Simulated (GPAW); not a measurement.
## MgS (Niningerite): accuracy against cost in an optics calculation

Which mesh, basis and number of bands does the spectrum of MgS (Niningerite) need?

Program: GPAW 26.7.0. Level of theory: DFT, PBE, plane-wave PAW (GPAW data sets), scalar-relativistic, RPA, optical limit. Results are calculated unless marked as measured.

## 1. Starting point

It takes space group Fm-3m (No. 225, cubic). Conventional cell: a = 5.203 Å, b = 5.203 Å, c = 5.203 Å, α = 90.00°, β = 90.00°, γ = 90.00°. S has 6 Mg at 2.60 Å nearest. Nearest to Mg lie 6 S at 2.60 Å. Farther neighbours and most contacts between anions are not listed.

## 2. Ground state

First the ground state: is it a metal or has it a gap?

gs.py

```python
from ase import Atoms
from ase.dft.bandgap import bandgap
from gpaw import GPAW, PW, FermiDirac

atoms = Atoms(['S', 'Mg'],
              cell=[[0.000000000000, 2.601650000000, 2.601650000000],
                    [2.601650000000, 0.000000000000, 2.601650000000],
                    [2.601650000000, 2.601650000000, 0.000000000000]],
              scaled_positions=[[0.500000000000, 0.500000000000, 0.500000000000],
                                [0.000000000000, 0.000000000000, 0.000000000000]],
              pbc=[True, True, True])
atoms.calc = GPAW(mode=PW(500), xc='PBE', kpts={'size': (7, 7, 7), 'gamma': True},
                  occupations=FermiDirac(0.05), maxiter=150, txt='gs.txt')
print('energy (eV)', atoms.get_potential_energy())
print('Fermi level (eV)', atoms.calc.get_fermi_level())
print('valence electrons', atoms.calc.get_number_of_electrons())
print('gap (eV)', bandgap(atoms.calc, output=None)[0])
print('direct gap (eV)', bandgap(atoms.calc, direct=True, output=None)[0])
atoms.calc.write('gs.gpw')
```

Command:

```
> OMP_NUM_THREADS=1 python gs.py
```

Numbers of over 12 decimals in the logs are rounded to 6 here.

Log:

```text
__  _  _
 | _ |_)|_||  |
 |__||  | ||/\| - 26.7.0

Versions:
  Python: 3.12.14
  ASE:    3.29.0
  Numpy:  2.5.5
  Scipy:  1.18.1
  Libxc:  7.0.0

Input parameters:
  mode=PW(ecut=500.0),
  kpts=MonkhorstPack(size=(7, 7, 7), gamma=True),
  maxiter=150,
  occupations=Occupations(name='fermi-dirac', width=0.05, fixmagmom=False),
  xc=XC(name='PBE')

Diagonalizing LCAO Hamiltonian
Converting LCAO to pw mode

[...]
|         10 |        17.891 |     0.000 |
|         11 |        17.891 |     0.000 |

Gap: 3.007 eV
Transition (v -> c):
  (s=0, k=0, n=7, [0.00, 0.00, 0.00]) -> (s=0, k=16, n=8, [0.43, 0.43, 0.00])
Direct/indirect transitions are different
Direct gap: 3.724 eV
Transition at: (s=0, k=0, n=7, [0.00, 0.00, 0.00])

--- standard output ---
energy (eV) -8.590969
Fermi level (eV) 5.863697
valence electrons 16.0
gap (eV) 3.007050
direct gap (eV) 3.724336
[key lines of the parts left out:]
Converged in 8 steps
Free energy:      -8.590969
dipole moment: (-7.470902, -7.470902, -7.470902)  # |e|*Ang
```

Elapsed: 5.4 s, on 1 thread of Arm Neoverse V1, shared host; peak memory 0.13 GiB.

There is a gap, 3.01 eV on this mesh (points off the mesh can give less), so no carriers' term is needed.

## 3. Bands for the response

At the fixed density, many empty bands are solved on the mesh of the response, since the spectrum sums over them.

nscf.py

```python
from ase.dft.bandgap import bandgap
from gpaw import GPAW, FermiDirac

calc = GPAW('gs.gpw').fixed_density(kpts={'size': (12, 12, 12), 'gamma': True}, nbands=44, convergence={'bands': 38},
                                    occupations=FermiDirac(0.001), txt='nscf.txt')
print('gap (eV)', bandgap(calc, output=None)[0])
print('direct gap (eV)', bandgap(calc, direct=True, output=None)[0])
print('top band over the Fermi level (eV)', min(calc.get_eigenvalues(kpt=k)[37] for k in range(len(calc.get_ibz_k_points()))) - calc.get_fermi_level())
calc.write('full.gpw', mode='all')
```

Command:

```
> OMP_NUM_THREADS=1 python nscf.py
```

Log:

```text
Diagonalizing LCAO Hamiltonian
Converting LCAO to pw mode
convergence criteria:
- Maximum integral of absolute [eigenst]ate change: 4e-08 eV^2 / valence electron
maximum number of iterations: 150

SCF iterations
|iter     |      energy | eigst |  dens |
|iter:   1||             | +3.79 |       |
|iter:   2||             | +2.47 |       |
|iter:   3||             | +1.53 |       |
[...]
|iter:  13||             | -6.36 |       |
|iter:  14||             | -7.01 |       |
|iter:  15||             | -7.48c|       |
SCF steps: 15
  __  _  _
 | _ |_)|_||  |
 |__||  | ||/\| - 26.7.0

Versions:
  Python: 3.12.14
  ASE:    3.29.0
  Numpy:  2.5.5
  Scipy:  1.18.1
  Libxc:  7.0.0

Input parameters:
  mode=PW(ecut=500.0),
  convergence={'bands': 38},
  gpts=array([20, 20, 20]),
  kpts=MonkhorstPack(size=(12, 12, 12), gamma=True),
  maxiter=150,
  nbands=44,
  occupations=Occupations(name='fermi-dirac', width=0.001, fixmagmom=False),
  parallel={},
  xc=XC(name='PBE')

--- standard output ---
gap (eV) 2.793744
direct gap (eV) 3.724336
top band over the Fermi level (eV) 41.758746
```

It took 61 s on 1 thread; peak memory 0.19 GiB.

## 4. Dielectric function, RPA

Transitions between filled and empty bands, summed over the zone, give the optical response, so mesh, band count and broadening shape it.

The induced potential is part of this response.

df.py

```python
from gpaw.response.df import DielectricFunction

df = DielectricFunction('full.gpw', frequencies={'type': 'nonlinear', 'domega0': 0.03, 'omega2': 8},
                        ecut=60,
                        eta=0.15,
                        nbands=38,
                        txt='df.txt')
for direction in ['x']:
    df.get_dielectric_function(xc='RPA', direction=direction, filename=f'df_{direction}.csv')
```

Command:

```
> OMP_NUM_THREADS=1 python df.py
```

Log:

```text
Using integrator: PointIntegrator
NonLinearFrequencyDescriptor(from 0.000 to 122.319 eV, 557 points)
Nonperiodic BCs:  [False False False]
Using integrator: PointIntegrator
NonLinearFrequencyDescriptor(from 0.000 to 122.319 eV, 557 points)
Nonperiodic BCs:  [False False False]

Calculating chi0 body with:
    Ground state adapter containing:
    Number of spins: 1
    Number of kpoints: 1728
    Number of irreducible kpoints: 72
    Number of completely occupied states: 8
    Number of partially occupied states: 8

    Linear response parametrization:
    q_c: [0.0, 0.0, 0.0]
[...]
Calculating chi0 optical extensions with:
    Ground state adapter containing:
    Number of spins: 1
    Number of kpoints: 1728
    Number of irreducible kpoints: 72
    Number of completely occupied states: 8
    Number of partially occupied states: 8

    Linear response parametrization:
    Number of frequency points: 557
    Planewave cutoff: 60.0
    Number of bands: 38
    Number of planewaves: 27
    Broadening (eta): 0.15
Integrating chi0 head and wings.

Symmetries of q_c:
    Direct symmetries (Uq -> q): 48
    Indirect symmetries (TUq -> q): 0
In total 48 allowed symmetries.

72 groups of equivalent kpoints. 95.833333% reduction.

Integral kind: spectral function wings
```

The job ended after 8.1 s (1 thread; peak memory 0.22 GiB).

Values under the direct gap are tails of Lorentzian lines. Im ε, E ∥ x against photon energy; read off at these points:

| photon energy (eV) | Im ε, E ∥ x |
| --- | --- |
| 0.00 | 0 |
| 0.50 | 0.0139 |
| 1.00 | 0.0290 |
| 1.50 | 0.0470 |
| 2.00 | 0.0704 |
| 2.50 | 0.104 |
| 3.00 | 0.160 |
| 3.50 | 0.307 |
| 4.00 | 0.705 |
| 4.50 | 1.84 |
| 5.00 | 4.49 |
| 5.50 | 8.07 |
| 6.00 | 10.8 |
| 6.23 | 13.0 |
| 6.50 | 8.04 |
| 7.00 | 6.60 |
| 7.50 | 5.62 |
| 8.00 | 5.22 |
| 8.50 | 6.59 |
| 9.00 | 4.03 |
| 9.50 | 3.15 |
| 10.00 | 3.01 |
| 10.50 | 2.74 |
| 11.00 | 2.46 |
| 11.50 | 2.19 |
| 12.00 | 1.79 |
| 12.50 | 1.50 |
| 13.00 | 1.34 |
| 13.50 | 1.36 |
| 14.00 | 0.830 |
| 14.50 | 0.639 |

The most distinct maxima of the Im ε, E ∥ x lie at 6.23 and 8.52 eV, the highest at 6.23 eV. 

## 5. K-mesh of the sum at mesh points

A plain sum over mesh points converges slowly, because sharp features of the joint density of states are sampled at few places.

df.py: that of step 4 with these lines changed.

```diff
@@ -5,3 +5,3 @@
                         eta=0.15,
-                        nbands=38,
+                        nbands=28,
                         txt='df.txt')
```

Each run of this series follows a band step on its own mesh, and only the first axis is run.

| k-mesh of the sum at mesh points | electronic dielectric constant ε∞, mean over x, y and z (by symmetry where fewer were run) | against the last (%) | curve against the last (%) | time | memory (GiB) |
| --- | --- | --- | --- | --- | --- |
| 5×5×5 | 5.454 | +8.59 | 41.7 | 8.4 s | 0.21 |
| 6×6×6 | 5.198 | +3.49 | 28.6 | 11 s | 0.21 |
| 8×8×8 | 5.042 | +0.38 | 17.3 | 18 s | 0.21 |
| 12×12×12 | 5.023 | +0.00 | 0.0 | 69 s | 0.22 |

The curve's departure is the area between Im ε of a run and of the last, over the area under the last, as far as both reach. Times are for 1 thread of Arm Neoverse V1, shared host, the bands' step included.

The Im ε has structure finer than the step of the table below, so its rows give means over 0.5 eV, whole bins alone (the curve runs from 0 to 15.0 eV). Peaks (eV: height): 5×5×5 5.17: 18.8, 6.07: 19.3, 7.61: 5.21, 9.02: 6.20, 10.38: 6.06; 8×8×8 6.02: 14.7, 7.44: 7.46; 12×12×12 6.23: 13.0, 8.52: 6.62.

The runs together. Im ε against photon energy; means over each step:

| photon energy (eV) | 5×5×5 | 8×8×8 | 12×12×12 |
| --- | --- | --- | --- |
| 0.5 | 0.0179 | 0.0143 | 0.0139 |
| 1.0 | 0.0378 | 0.0300 | 0.0292 |
| 1.5 | 0.0624 | 0.0487 | 0.0472 |
| 2.0 | 0.0967 | 0.0735 | 0.0708 |
| 2.5 | 0.153 | 0.110 | 0.105 |
| 3.0 | 0.284 | 0.179 | 0.163 |
| 3.5 | 1.24 | 0.486 | 0.334 |
| 4.0 | 1.37 | 0.730 | 0.818 |
| 4.5 | 2.40 | 2.37 | 1.95 |
| 5.0 | 11.2 | 5.48 | 4.68 |
| 5.5 | 7.24 | 7.41 | 8.58 |
| 6.0 | 14.2 | 12.2 | 11.4 |
| 6.5 | 7.76 | 7.59 | 8.82 |
| 7.0 | 4.11 | 5.04 | 6.39 |
| 7.5 | 4.03 | 7.30 | 5.42 |
| 8.0 | 4.02 | 6.62 | 5.35 |
| 8.5 | 3.35 | 4.98 | 6.33 |
| 9.0 | 5.28 | 4.43 | 4.37 |
| 9.5 | 4.69 | 3.09 | 3.34 |
| 10.0 | 4.46 | 3.00 | 3.10 |
| 10.5 | 4.75 | 2.65 | 2.78 |
| 11.0 | 1.76 | 2.73 | 2.42 |
| 11.5 | 1.82 | 2.57 | 2.19 |
| 12.0 | 2.12 | 1.53 | 1.79 |
| 12.5 | 0.909 | 1.39 | 1.51 |
| 13.0 | 0.740 | 1.39 | 1.41 |
| 13.5 | 1.23 | 1.34 | 1.28 |
| 14.0 | 0.966 | 0.915 | 0.828 |
| 14.5 | 1.03 | 0.649 | 0.653 |

From 8×8×8 on, the result stays within 1 % of the last run, at 25 % of its time. The curve still moves by 17 % between the last two runs.

## 6. Number of bands

Each empty band adds transitions at higher energy and a little to the static response.

df.py: that of step 5 with these lines changed.

```diff
@@ -5,3 +5,3 @@
                         eta=0.15,
-                        nbands=28,
+                        nbands=10,
                         txt='df.txt')
```

The other runs of the series differ from it in this setting alone.

| number of bands | electronic dielectric constant ε∞, mean over x, y and z (by symmetry where fewer were run) | against the last (%) | time | memory (GiB) |
| --- | --- | --- | --- | --- |
| 10 bands | 4.52 | -10.01 | 65 s | 0.22 |
| 12 bands | 4.881 | -2.83 | 65 s | 0.22 |
| 17 bands | 4.952 | -1.40 | 66 s | 0.22 |
| 26 bands | 5.004 | -0.38 | 67 s | 0.22 |
| 38 bands | 5.023 | +0.00 | 69 s | 0.22 |

Times are for 1 thread of Arm Neoverse V1, shared host, the bands' step included.

The runs together. Table of Im ε by photon energy; read off at these points:

| photon energy (eV) | 10 bands | 17 bands | 38 bands |
| --- | --- | --- | --- |
| 0.0 | 0 | 0 | 0 |
| 0.2 | 0.00532 | 0.00540 | 0.00549 |
| 0.4 | 0.0107 | 0.0109 | 0.0111 |
| 0.6 | 0.0163 | 0.0165 | 0.0168 |
| 0.8 | 0.0220 | 0.0224 | 0.0227 |
| 1.0 | 0.0282 | 0.0286 | 0.0290 |
| 1.2 | 0.0347 | 0.0352 | 0.0358 |
| 1.4 | 0.0418 | 0.0424 | 0.0431 |
| 1.6 | 0.0497 | 0.0503 | 0.0512 |
| 1.8 | 0.0585 | 0.0592 | 0.0602 |
| 2.0 | 0.0685 | 0.0693 | 0.0704 |
| 2.2 | 0.0801 | 0.0809 | 0.0822 |
| 2.4 | 0.0937 | 0.0946 | 0.0961 |
| 2.6 | 0.110 | 0.111 | 0.113 |
| 2.8 | 0.131 | 0.132 | 0.134 |
| 3.0 | 0.157 | 0.158 | 0.160 |
| 3.2 | 0.194 | 0.195 | 0.198 |
| 3.4 | 0.253 | 0.255 | 0.257 |
| 3.6 | 0.383 | 0.386 | 0.389 |
| 3.8 | 0.525 | 0.528 | 0.531 |

From 26 bands on, the result stays within 1 % of the last run, at 97 % of its time.

## 7. Local-field cutoff

This series holds local fields. The dielectric matrix grows with this cutoff, and its cost grows faster.

df.py

```python
from gpaw.response.df import DielectricFunction

df = DielectricFunction('full.gpw', frequencies={'type': 'nonlinear', 'domega0': 0.03, 'omega2': 8},
                        ecut=10,
                        eta=0.15,
                        nbands=38,
                        txt='df.txt')
for direction in ['x']:
    df.get_dielectric_function(xc='RPA', direction=direction, filename=f'df_{direction}.csv')
```

The other runs of the series differ from it in this setting alone.

| local-field cutoff | electronic dielectric constant ε∞, mean over x, y and z (by symmetry where fewer were run) | against the last (%) | main peak (eV) | curve against the last (%) | time | memory (GiB) |
| --- | --- | --- | --- | --- | --- | --- |
| 10 eV | 5.855 | +17.72 | 6.20 | 30.1 | 68 s | 0.2 |
| 20 eV | 5.125 | +3.04 | 6.22 | 4.3 | 69 s | 0.2 |
| 40 eV | 5.044 | +1.41 | 6.22 | 4.5 | 69 s | 0.2 |
| 60 eV | 5.023 | +0.99 | 6.23 | 2.3 | 69 s | 0.22 |
| 100 eV | 4.979 | +0.12 | 6.25 | 0.2 | 70 s | 0.31 |
| 150 eV | 4.974 | +0.00 | 6.25 | 0.0 | 79 s | 0.92 |

Times are for 1 thread of Arm Neoverse V1, shared host, the bands' step included.

The runs together. The Im ε by photon energy; read off at these points:

| photon energy (eV) | 10 eV | 60 eV | 150 eV |
| --- | --- | --- | --- |
| 0.00 | 0 | 0 | 0 |
| 0.50 | 0.0175 | 0.0139 | 0.0135 |
| 1.00 | 0.0365 | 0.0290 | 0.0282 |
| 1.50 | 0.0590 | 0.0470 | 0.0457 |
| 2.00 | 0.0882 | 0.0704 | 0.0683 |
| 2.50 | 0.130 | 0.104 | 0.101 |
| 3.00 | 0.198 | 0.160 | 0.154 |
| 3.50 | 0.364 | 0.307 | 0.294 |
| 4.00 | 0.806 | 0.705 | 0.664 |
| 4.50 | 2.17 | 1.84 | 1.72 |
| 5.00 | 5.65 | 4.49 | 4.16 |
| 5.50 | 10.5 | 8.07 | 7.57 |
| 6.00 | 14.1 | 10.8 | 10.6 |
| 6.23 | 16.0 | 13.0 | 13.0 |
| 6.50 | 10.0 | 8.04 | 8.36 |
| 7.00 | 9.36 | 6.60 | 6.73 |
| 7.50 | 9.31 | 5.62 | 5.70 |
| 8.00 | 8.69 | 5.22 | 5.24 |
| 8.50 | 7.57 | 6.59 | 6.62 |
| 9.00 | 4.12 | 4.03 | 4.06 |
| 9.50 | 3.26 | 3.15 | 3.16 |
| 10.00 | 3.04 | 3.01 | 3.03 |
| 10.50 | 2.40 | 2.74 | 2.75 |
| 11.00 | 2.13 | 2.46 | 2.47 |
| 11.50 | 1.58 | 2.19 | 2.20 |
| 12.00 | 1.17 | 1.79 | 1.80 |
| 12.50 | 1.04 | 1.50 | 1.51 |
| 13.00 | 0.806 | 1.34 | 1.36 |
| 13.50 | 0.667 | 1.36 | 1.41 |
| 14.00 | 0.475 | 0.830 | 0.837 |
| 14.50 | 0.462 | 0.639 | 0.640 |

From 60 eV on, the result stays within 1 % of the last run, at 87 % of its time. The whole curve is within 5 % from 20 eV on. The first run holds no local fields at all, since the cutoff lies under the shortest reciprocal vector.

## 8. Results

| Quantity | Value |
| --- | --- |
| k-mesh of the sum at mesh points | 8×8×8 (5.042, 18 s) |
| number of bands | 26 bands (5.004, 67 s) |
| local-field cutoff | 60 eV (5.023, 69 s) |

What this shows: Settings that hold the static response within 1 %: local-field cutoff: 60 eV; number of bands: 26 bands; k-mesh of the sum at mesh points: 8×8×8. The static response is most sensitive to the local-field cutoff, where the cheapest run is off by 17.7 %. For the whole curve within 5 %: local-field cutoff: 20 eV. Converging each setting alone doesn't prove that they hold together. Convergence concerns the numerics only. Excitons and phonon-assisted transitions are missing; PBE gaps are as a rule too small, which pulls the onset down and ε∞ up. The sum runs over mesh points, so small or evenly spaced maxima can still be ripples of the mesh.

[Machine, clock and banner lines and Python warnings are left out of the logs.]

[Logs are printed without paths, hosts, clocks, repeated set-up lines and the standing remarks that a program may print on its own settings, such as how far it seeks lower states.]

[Hosts, paths, dates, database ids (printed as entryN), source tags and the programs' standing remarks are cut or masked in the printed files.]
